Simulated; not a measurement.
**C4S5O (Pc): G0W0 under other settings**

A base run on C4S5O (Pc), then changed inputs.

Calculated with an electronic-structure code; G0W0 on PBE, plane waves, PAW; PAW set soft_1.

In doubt: masses and optical values from hybrid runs of this build are listed as unsure, which bears on the screening that GW takes from such a start.

## 1. The starting structure

It takes space group Pc (No. 7, monoclinic). The conventional cell has a = 3.964 Å, b = 11.021 Å, c = 8.832 Å, α = 90.00°, β = 104.76°, γ = 90.00°. Nearest to C lie 3 S at 1.65 to 1.74 Å. Nearest to C lie 1 C at 1.37 Å and 2 S at 1.73 Å. Nearest to C lie 1 O at 1.21 Å and 2 S at 1.80 Å. Nearest to S lie 1 C at 1.65 Å. Nearest to S lie 2 C at 1.73 to 1.74 Å. Farther neighbours and most contacts between anions are not listed.

Geometry: measured cell, ions relaxed with PBE. The runs that relaxed it are not among those shown.

## 2. The base run: 4×2×2 mesh, 977 empty bands, screening to 110 eV, PAW set soft_1 files

G0W0 replaces the xc potential by the self-energy, built once from these orbitals. Only a window of levels is corrected, while the sums run over the empty bands that the input names. This step takes PAW set soft_1 files.

File input.yaml:

```yaml
crystal:
  lattice:
    - [3.9638, 0.0, 0.0]
    - [0.0, 11.0211, 0.0]
    - [-2.2503537532, 0.0, 8.5408209769]
  atoms:
    - { symbol: C, position: [0.9954444397, 0.1796739709, 0.3639247569] }
    - { symbol: C, position: [0.9954444397, 0.8203260291, 0.8639247569] }
    - { symbol: C, position: [0.4303161322, 0.201707041, 0.6372972353] }
    - { symbol: C, position: [0.4303161322, 0.798292959, 0.1372972353] }
    - { symbol: C, position: [0.7934383888, 0.3409955639, 0.8579692616] }
    - { symbol: C, position: [0.7934383888, 0.6590044361, 0.3579692616] }
    - { symbol: C, position: [0.3676703384, 0.3173331213, 0.5811982461] }
    - { symbol: C, position: [0.3676703384, 0.6826668787, 0.0811982461] }
    - { symbol: S, position: [0.7175656305, 0.1290236316, 0.2041229421] }
    - { symbol: S, position: [0.7175656305, 0.8709763684, 0.7041229421] }
    - { symbol: S, position: [0.2162793335, 0.0863359043, 0.5167550488] }
    - { symbol: S, position: [0.2162793335, 0.9136640957, 0.0167550488] }
    - { symbol: S, position: [0.7019628428, 0.181898402, 0.8234195846] }
    - { symbol: S, position: [0.7019628428, 0.818101598, 0.3234195846] }
    - { symbol: S, position: [0.0945683707, 0.3332646569, 0.3947420537] }
    - { symbol: S, position: [0.0945683707, 0.6667353431, 0.8947420537] }
    - { symbol: S, position: [0.5678526524, 0.4359530879, 0.6984529155] }
    - { symbol: S, position: [0.5678526524, 0.5640469121, 0.1984529155] }
    - { symbol: O, position: [-0.010268129, 0.3802644671, 0.9759479553] }
    - { symbol: O, position: [-0.010268129, 0.6197355329, 0.4759479553] }
kpoints:
  mp_grid: { grid: [4, 2, 2] }
hamiltonian:
  xc: pbe
  pseudopotentials: { kind: paw, paw: { folder: soft_1 } }
scf:
  occupations: { method: fixed }
gw:
  n_empty_bands: 977
  ecut_chi: 110.0
  qp_bands: [v4, c4]
  qp_kpoints: band_edges
  screening: { model: contour_deformation }
```

Launch:

```bash
$ dft run input.yaml --threads 2 --pin off --max-ram 92160MiB --backend cuda --events-out ev --progress --plain --runs-dir out --devices 1 --max-vram 13GiB
```

Numbers of over 12 decimals in the logs are rounded to 6 here.

Output:

```text
GPUs: using 1 of 1 available (devices: 1).
Engine: dft, x86_64-unknown-linux-gnu
Pseudopotentials: kind: paw
Pseudopotential: C, paw, valence charge 4, recommended cutoff 420 eV (normal), soft_1/C.paw
Pseudopotential: S, paw, valence charge 6, recommended cutoff 420 eV (normal), soft_1/S.paw
Pseudopotential: O, paw, valence charge 6, recommended cutoff 420 eV (normal), soft_1/O.paw
Functional definition: PBE
  parameter kappa = 0.804
  parameter beta = 0.066725
  exchange = pbe_x(kappa = kappa, mu = beta*pi^2/3)
  correlation = pbe_c(beta = beta)
device memory: the entry about to start is reckoned to put 3.3 GiB on a device that reports 63.2 GiB free (of which the cap on the GPU budget leaves the run 13.0 GiB)
GPU FFT provider: cuFFT
GPU libraries: cuBLAS 13.8.2, cuFFT 12.4.0, cuSOLVER 12.3.4
Crystal: 20 atoms, lattice volume = 373.109 Å³
Basis set: ecut = 420 eV, 7335 PW (Γ)
Bands: 72, of which v1, the nominal top of the filled ones, is band 52 counted from 1 (51 counted from 0)
Symmetry: 2 space group operations
Space group: Pc (ITA 7), of the structure as read, at distance tolerance 7.2e-5 Å
k-points: 12 of 16 (time reversal used)
Non-local potential: C, projectors of the file, l = 0: 2, l = 1: 2, l = 2: 1
Non-local potential: S, projectors of the file, l = 0: 2, l = 1: 2, l = 2: 1
Non-local potential: O, projectors of the file, l = 0: 2, l = 1: 2, l = 2: 1
PAW form: soft (Blöchl's): semilocal exchange-correlation on the pseudo side does not see the compensation charge
PAW one-centre angular grid: C, 110 points (default); XC on 64 Gauss nodes
PAW one-centre angular grid: S, 110 points (default); XC on 64 Gauss nodes
PAW one-centre angular grid: O, 110 points (default); XC on 64 Gauss nodes
Initial density: superposition of atomic densities (chi_scale 0.1, normalization cell, long waves kept (reshape's long-wave potential 0.98 eV rms))
Initial wavefunctions: pseudopotential atomic-orbital guess
GPU buffer pool allocated for 121500 grid points (all kernels)
GPU transforms: local potential and band sums: pruned to the plane-wave sphere, on 27×75×60
Functional: x = pbe(κ = 0.804, μ = 0.219515), c = pbe(β = 0.066725)
SCF iter   1: F=—  HF=-12165.171155 eV  |F-HF|=—  |Δ(HF+E_count)|=         —  Δρ=7.74e-2  dr2=4.25e1  ethr=3.10e-3  ⟨swp⟩=5.0  Hψ=3663  notcnv=0  defer=216
preconditioner: auto → Resta (q_TF=auto, 2.205 Å⁻¹)  ε∞=4.0  [insulator: Δε(μ)=0.975 eV  Ē_g=10.954 eV  n_scr=62 (ndim 8)  ℏωp=18.8 eV  f_vac=0.025  ε∞_Penn≈4.0]
SCF iter   2: F=—  HF=-12156.795679 eV  |F-HF|=—  |Δ(HF+E_count)|=    8.38e0  Δρ=3.55e-2  dr2=3.60e0  ethr=3.10e-3  ⟨swp⟩=4.0  Hψ=2057  notcnv=0  defer=212
[...]
NSCF: frozen V_eff on 1 k-points
SCF converged after 12 iterations
Free energy (F): -12155.921767 eV
Harris-Foulkes:  -12155.921767 eV  (|F-HF|=9.23e-9)
Internal energy: -12155.921767 eV  (E = F + TS)
E sigma→0 (E₀):  -12155.921767 eV
Fermi energy:    3.446139 eV
--- Per-component energies (eV) ---
  E_band       = -452.431151
  E_kinetic    = 2081.222240
  E_local      = -4786.605947  (includes V_loc(G=0)·N_el)
  E_nonlocal   = 641.685431
  E_hartree    = 1655.680574
  E_xc         = -1395.678358
  E_vxc        = -1455.478737  (∫ρ·V_xc dr)
  E_paw        = -7210.051864  (= ΣΔE_a)
  E_vpaw       = -244.616367  (= ΣTr[D̂ρ^β])
  E_aug_tail   = 0.001685  (compensation charges beyond the density's cutoff)
  E_ewald      = -3142.175527
  E_smearing   = -0.000000  (= −TS)
  E_closure    = 0.000000  (closes the sum)
  Σ components = -12155.921767   (vs F -12155.921767, Δ=0.00e0)
--- Band table (eV; the first three rows and the last of 12) ---
  k-point 0: bands = [... 48 lower, 2.5714, 2.9670, 3.0412, 3.0872, 5.6178, 5.6636, 6.3067, 6.3897, ... 16 higher]
  k-point 1: bands = [... 48 lower, 2.8486, 2.8486, 3.1818, 3.1818, 5.6629, 5.6629, 6.2919, 6.2919, ... 16 higher]
  k-point 2: bands = [... 48 lower, 2.5556, 2.8724, 3.0332, 3.1134, 5.6445, 5.6464, 6.4051, 6.4536, ... 16 higher]
  k-point 11: bands = [... 48 lower, 2.7838, 2.7838, 3.2330, 3.2330, 5.4066, 5.4066, 6.1303, 6.1303, ... 16 higher]
--- G₀W₀: contour deformation, 6 samples at zero and on the imaginary axis and 1 off it, 16 q-points, 977 empty bands' worth ---
  eigenvalues of the whole cell's RPA ε∞ on this k-mesh (on a slab, of 1 + 4πα/V) = 2.5285, 4.0931, 5.1499; static W/v taken at q = 0 is 0.270967
  bands read: the sum over 1029 bands ends inside a degenerate multiplet in 4 slots, whose members it reads at an even weight; the widest, k=1: bands 1029 to 1030 (counted from 1) at 1/2 each
  gw.qp_kpoints: band_edges: 12 of 12 stored k-points solved, in 1 pass; an edge of the gap read off the rows below is read off those points alone
    ik  band        ε_KS         Σx   Σc(E_QP)       V_xc       Z   E_QP_lin       E_QP  E_QP is
     0    49      2.5714   -17.8394     2.4322   -14.5703  0.7151     1.6974     1.7344  root
     0    50      2.9670   -18.0616     2.1477   -15.0826  0.7297     2.1105     2.1357  root
     0    51      3.0412   -17.1633     1.5317   -14.9017  0.7365     2.2962     2.3113  root
     0    52      3.0872   -17.1680     1.5825   -14.8319  0.7360     2.3173     2.3336  root
     0    53      5.6178   -10.1988    -3.5009   -14.5045  0.7414     6.4408     6.4225  root
     0    54      5.6636   -10.2743    -3.4390   -14.5101  0.7423     6.4785     6.4604  root
     0    55      6.3067    -8.0558    -4.1208   -13.0355  0.7700     7.1852     7.1655  root
     0    56      6.3897    -9.0757    -4.3614   -14.4731  0.7598     7.4577     7.4256  root
[...]
11    53      5.4066    -9.3911    -3.5287   -13.6586  0.7497     6.1590     6.1454  root
    11    54      5.4066    -9.3911    -3.5287   -13.6586  0.7497     6.1590     6.1454  root
    11    55      6.1303    -9.6487    -3.9664   -14.6347  0.7493     7.1824     7.1500  root
    11    56      6.1303    -9.6487    -3.9664   -14.6347  0.7493     7.1824     7.1500  root
```

Elapsed: 2 min, on 1 × NVIDIA H100 80GB HBM3 (shared by 6 runs) with 2 threads of AMD EPYC 7R13 (Zen 3), shared host; peak memory 4.4 GiB; 3.1 min of CPU time.

Reading the cycles: dr2 is the Hartree energy of the density residual (eV), the measure of convergence; HF is the Harris–Foulkes estimate of the energy, which meets the free energy F at convergence.

Numbers from this step:

```yaml
bands_summed: 1029
rpa_eps_infinity_on_this_mesh_eigenvalues: 2.528, 4.093, 5.150
plane_waves_in_the_screening_matrix: 983
q_points_in_the_mesh: 16
g0w0_gap_on_the_mesh: 2.992 eV
k_of_the_valence_top: -0.5, -0.5, 0
k_of_the_conduction_bottom: -0.5, 0, 0
starting_gap_on_the_mesh: 1.582 eV
z_at_the_valence_top: 0.7463
z_at_the_conduction_bottom: 0.7564
least_direct_g0w0_gap_on_the_computed_points: 3.067 eV
```

The gap on the mesh goes from 1.58 eV to 2.99 eV, a correction of +1.41 eV. Between the two edge states, bare exchange in place of the xc potential would open the gap by 6.03 eV, and correlation takes back 4.62 eV.

## 3. Variant: starting point

This step: G0W0 on Hartree-Fock, plane waves, PAW; PAW set soft_1.

Edit input.yaml of step 2 so:

```diff
@@ -29,3 +29,3 @@
 hamiltonian:
-  xc: pbe
+  xc: hf
   pseudopotentials: { kind: paw, paw: { folder: soft_1 } }
@@ -34,4 +34,4 @@
 gw:
-  n_empty_bands: 977
-  ecut_chi: 110.0
+  n_empty_bands: 847
+  ecut_chi: 100
   qp_bands: [v4, c4]
```

Output:

```text
GPUs: using 1 of 1 available (devices: 1).
[...]
davidson cushion auto → on  (no smearing: the cushion is to keep the highest requested band from converging to the state above it; pin scf.eigensolver.cushion to override)
[...]
GPU FFT provider: cuFFT
GPU libraries: cuBLAS 13.8.2, cuFFT 12.4.0, cuSOLVER 12.3.4
Crystal: 20 atoms, lattice volume = 373.109 Å³
Basis set: ecut = 420 eV, 7335 PW (Γ)
Bands: 72, of which v1, the nominal top of the filled ones, is band 52 counted from 1 (51 counted from 0)
[... 1 set-up line left out ...]
[...]
k-points: 12 of 16 (time reversal used)
[...]
GPU buffer pool allocated for 121500 grid points (all kernels)
[...]
SCF iter   1: F=—  HF=-11933.676882 eV  |F-HF|=—  |Δ(HF+E_count)|=         —  Δρ=8.07e-2  dr2=4.41e1  ethr=1.00e-1  ⟨swp⟩=5.0  Hψ=3112  notcnv=0
[...]
SCF iter   9: F=-11924.409888 eV  HF=-11924.409945 eV  |F-HF|=5.69e-5  |Δ(HF+E_count)|=   1.31e-4  Δρ=2.35e-4  dr2=1.37e-4  ethr=1.28e-6  ⟨swp⟩=3.0  Hψ=2077  notcnv=0
SCF 1 stopped early in 9 iterations: F = -11924.409888 eV  dr2 = 1.37e-4
[...]
GPU FFT provider: cuFFT
GPU libraries: cuBLAS 13.8.2, cuFFT 12.4.0, cuSOLVER 12.3.4
[...]
GPU buffer pool allocated for 121500 grid points (all kernels)
[...]
Frozen-core exchange: fock
[...]
Internal energy: -11953.873005 eV  (E = F + TS)
E sigma→0 (E₀):  -11953.873005 eV
Fermi energy:    1.024149 eV
[...]
--- Band table (eV; the first three rows and the last of 12) ---
  k-point 0: bands = [... 48 lower, -0.9767, -0.4382, 0.4684, 0.5010, 9.8657, 9.9082, 11.0574, 11.0742, ... 9 higher]
  k-point 1: bands = [... 48 lower, -0.6629, -0.6629, 0.6663, 0.6663, 9.8940, 9.8940, 11.0531, 11.0531, ... 9 higher]
  k-point 2: bands = [... 48 lower, -0.9959, -0.5333, 0.4340, 0.5482, 9.8342, 9.9483, 10.9969, 11.2758, ... 9 higher]
  k-point 11: bands = [... 48 lower, -0.6515, -0.6515, 0.6864, 0.6864, 9.6577, 9.6577, 10.9610, 10.9610, ... 9 higher]
  guard bands above this table: 7 of the run's 72 bands. The solve was not asked for them (output.publish_guard_bands: true or output.eigenvalues: true publishes all)
[...]
0    49     -0.9767   -18.2173     1.4304   -18.2034  0.8789     0.4324     0.4397  root
     0    50     -0.4382   -18.5434     1.3789   -18.5268  0.8811     0.9177     0.9240  root
     0    51      0.4684   -17.1096     0.9302   -17.0807  0.8877     1.3677     1.3697  root
     0    52      0.5010   -17.1001     0.9264   -17.0713  0.8875     1.3967     1.3987  root
     0    53      9.8657    -8.6354    -2.4266    -8.6578  0.8899     7.4750     7.4614  root
     0    54      9.9082    -8.7800    -2.4825    -8.7997  0.8878     7.4601     7.4454  root
     0    55     11.0574    -6.1877    -2.6831    -6.1951  0.9004     8.4003     8.3817  root
     0    56     11.0742    -7.9488    -2.5646    -7.9645  0.8926     8.5412     8.5252  root
[...]
11    53      9.6577    -7.9179    -2.5158    -7.9327  0.8909     7.1719     7.1567  root
    11    54      9.6577    -7.9179    -2.5158    -7.9327  0.8909     7.1719     7.1567  root
    11    55     10.9610    -7.4726    -2.5973    -7.4827  0.8953     8.3908     8.3739  root
    11    56     10.9610    -7.4726    -2.5973    -7.4827  0.8953     8.3908     8.3739  root
[key lines of the parts left out:]
Free energy (F): -11953.873005 eV
```

It took 5 min on 1 × NVIDIA H100 80GB HBM3 (shared by 6 runs) with 2 threads; peak memory 4.2 GiB; 6.3 min of CPU time.

The G0W0 gap on the mesh is 4.848 eV.

Against the base:

| setting | base | variant |
| --- | --- | --- |
| start | PBE | Hartree-Fock |
| empty bands | 977 | 847 |
| screening cutoff (eV) | 110.0 | 100 |

| quantity | variant | base |
| --- | --- | --- |
| starting gap on the mesh | 8.120 | 1.582 |
| G0W0 gap on the mesh | 4.848 | 2.992 |
| least direct G0W0 gap on the computed points | 4.915 | 3.067 |
| Z at the valence top | 0.889 | 0.746 |
| Z at the conduction bottom | 0.893 | 0.756 |

## 4. Outcome

```yaml
base: 2.99 eV, 2 min
starting_point: 4.85 eV, 5 min
```

What this shows: Starting point: the gap moves by +1.86 eV and the time by a factor of 2.5. The variant differs from the base in start, empty bands and screening cutoff together, so the change can't be laid to one of them. All runs here use a coarse mesh and modest cutoffs; they test settings and are not final values. The 4×2×2 mesh is coarse for this cell (its supercell is 16 Å along the shortest edge). The RPA ε∞ on it, from the PBE start, is 2.53, 4.09 and 5.15; such meshes misread the long-range screening, most where the gap is narrow.

[Paths, hosts, dates, memory and timing lines, banners, echoed tables and standing remarks are left out of the program output.]

[Logs are printed without paths, hosts, clocks, repeated set-up lines and the standing remarks that a program may print on its own settings, such as how far it seeks lower states.]

[Runs of the session that timed out or met a known fault of the program may be left out.]

[Cells called generated may have been cut or substituted from an entry of the Crystallography Open Database or the Materials Project.]

[Hosts, paths, dates, database ids (printed as entryN), source tags and the programs' standing remarks are cut or masked in the printed files.]
